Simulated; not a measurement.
# ZnSe (Stilleite, F-43m): gap on mesh against volume, fitted and tested on a withheld row

System: ZnSe (Stilleite, F-43m), 1 Zn and 1 Se in the cell. From the study “Phonons of ZnSe (Stilleite, F-43m) against volume”.

Method: DFT PBE, scalar-relativistic, plane waves, PAW; PAW set soft_1. Settings shared by all rows: cutoff 420 eV. Only the zone centre was solved, so an instability at another wavevector cannot show here.

Each row is one cell with its response, relaxed at fixed volume as far as symmetry leaves anything free; energies are extrapolated to zero smearing, and E0 is that at rest; shape and atoms are relaxed in each cell where symmetry leaves them free.

Computed values, one withheld:

| volume (Å³/atom) | gap on mesh (eV) |
| --- | --- |
| 21.194 | ? |
| 21.665 | 1.4847 |
| 22.136 | 1.3963 |
| 22.607 | 1.3112 |
| 23.078 | 1.2291 |
| 23.313 | 1.1892 |
| 23.549 | 1.1500 |
| 24.02 | 1.0737 |
| 24.491 | 1.0001 |
| 24.962 | 0.9292 |

Q: What gap on mesh should the row at volume = 21.194 Å³/atom hold? Fit a suitable law to the other rows.

**Law.** While the same band edges bound the gap, it moves smoothly with the deformation; a parabola in u = ln(V/23.313) holds the slope and its change. In symbols, E_g = c0 + c1 u + c2 u², with gap on mesh in eV.

**Fit.** Least squares on 9 rows gives c0 = 1.18926, c1 = -3.91425 and c2 = 1.58472.

| volume (Å³/atom) | u | computed | fit | computed − fit |
| --- | --- | --- | --- | --- |
| 21.665 | -0.073313 | 1.4847 | 1.48474 | -0.00004 |
| 22.136 | -0.051806 | 1.3963 | 1.39629 | 0.00001 |
| 22.607 | -0.030752 | 1.3112 | 1.31113 | 0.00007 |
| 23.078 | -0.010131 | 1.2291 | 1.22908 | 0.00002 |
| 23.313 | 0 | 1.1892 | 1.18926 | -0.00006 |
| 23.549 | 0.010072 | 1.1500 | 1.15000 | 0.00000 |
| 24.02 | 0.029876 | 1.0737 | 1.07373 | -0.00003 |
| 24.491 | 0.049295 | 1.0001 | 1.00016 | -0.00006 |
| 24.962 | 0.068344 | 0.9292 | 0.92915 | 0.00005 |

The slope at u = 0 is -3.91 eV per unit of ln V, the volume deformation potential of the gap.

**Prediction.** At volume = 21.194 Å³/atom, u = -0.095293, so the law predicts 1.57665 eV. The computed value is 1.5763 eV, 0.00035 below the prediction (under 0.1 % of it). The row lies beyond the fitted rows, so this is an extrapolation. The miss is 7.7 times the rms residual of the fit, 0.00005.

Measured cost of this study's runs, whether or not they are used above (PBE, ZnSe, 2 atoms, cutoff 420 eV), all on 4 threads of AMD EPYC 7B13 (Zen 3), shared host:

| run | k-mesh | runs | wall time |
| --- | --- | --- | --- |
| cell relaxation | 8×8×8 | 1 | 2.7 s |
| cell relaxation | 12×12×12 | 1 | 2.8 s |
| DFPT phonons and Raman tensors | 12×12×12 | 1 | 3.8 min |
| SCF | 12×12×12 | 9 | 1.3 to 1.5 s each |
| DFPT phonons | 12×12×12 | 9 | 40 to 45 s each |

[Hosts, paths, dates, database ids (printed as entryN), source tags and the programs' standing remarks are cut or masked in the printed files.]
